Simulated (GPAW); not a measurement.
Two runs on NaAsF6 (R-3).

The structure is trigonal, space group R-3 (No. 148). The conventional cell has a = 5.097 Å, b = 5.097 Å, c = 14.122 Å, α = 90.00°, β = 90.00°, γ = 120.00°. Nearest to Na lie 6 F at 2.28 Å. As has 6 F at 1.74 Å nearest. Nearest to F lie 1 As at 1.74 Å and 1 Na at 2.28 Å. Farther neighbours and most contacts between anions are not listed.

```xyz
8
Lattice="2.5483 1.4713 4.7073 -2.5483 1.4713 4.7073 0.0000 -2.9425 4.7073" Properties=species:S:1:pos:R:3 pbc="T T T"
Na    0.0000    0.0000    7.0609
As    0.0000    0.0000    0.0000
F     0.6933   -1.7005    5.7157
F     1.1261    1.4507    5.7157
F    -1.8193    0.2499    5.7157
F    -0.6933    1.7005    8.4062
F    -1.1261   -1.4507    8.4062
F     1.8193   -0.2499    8.4062
```

The cell and positions are those that the Materials Project relaxed with its own functionals (PBE, PBE+U or r2SCAN), kept fixed.

The first (GPAW, G0W0 on LDA, PAW, 2×2×2 mesh, 165 bands, screening to 78 eV, Godby-Needs plasmon pole) moved the gap on the mesh from 5.47 eV to 10.87 eV.

What gap does the second give (GPAW, one-shot HSE06 on LDA, PAW, 2×2×2 mesh, static)?

8.32 eV, that is −2.55 eV from the first. A hybrid holds a fixed share of exchange, and no screening is computed.

The 2×2×2 mesh is coarse for this cell, which bears on the long-range parts of exchange and screening.

Measured cost of this study's runs, whether or not they are used above (GPAW, NaAsF6, 8 atoms, cutoff 600 eV), all on 4 MPI ranks of Arm Neoverse V1, shared host:

| run | level | k-mesh | bands | screening cutoff | frequencies | wall time |
| --- | --- | --- | --- | --- | --- | --- |
| SCF | LDA | 6×6×6 | – | – | – | 48 s |
| states at fixed density | LDA | 2×2×2 | 366 | – | – | 49 s |
| G0W0 | LDA | 2×2×2 | 165 | 78 eV | plasmon pole | 17 s |
| hybrid levels | HSE06 on LDA | 2×2×2 | – | – | – | 3.5 s |

Each time is that of one step. Some steps read the files of earlier runs, which need not all be listed here.

[Paths, hosts, dates, memory and timing lines, banners, echoed tables and standing remarks are left out of the program output.]

[Logs are printed without paths, hosts, clocks, repeated set-up lines and the standing remarks that a program may print on its own settings, such as how far it seeks lower states.]

[Runs of the session that timed out or met a known fault of the program may be left out.]

[Hosts, paths, dates, database ids (printed as entryN), source tags and the programs' standing remarks are cut or masked in the printed files.]
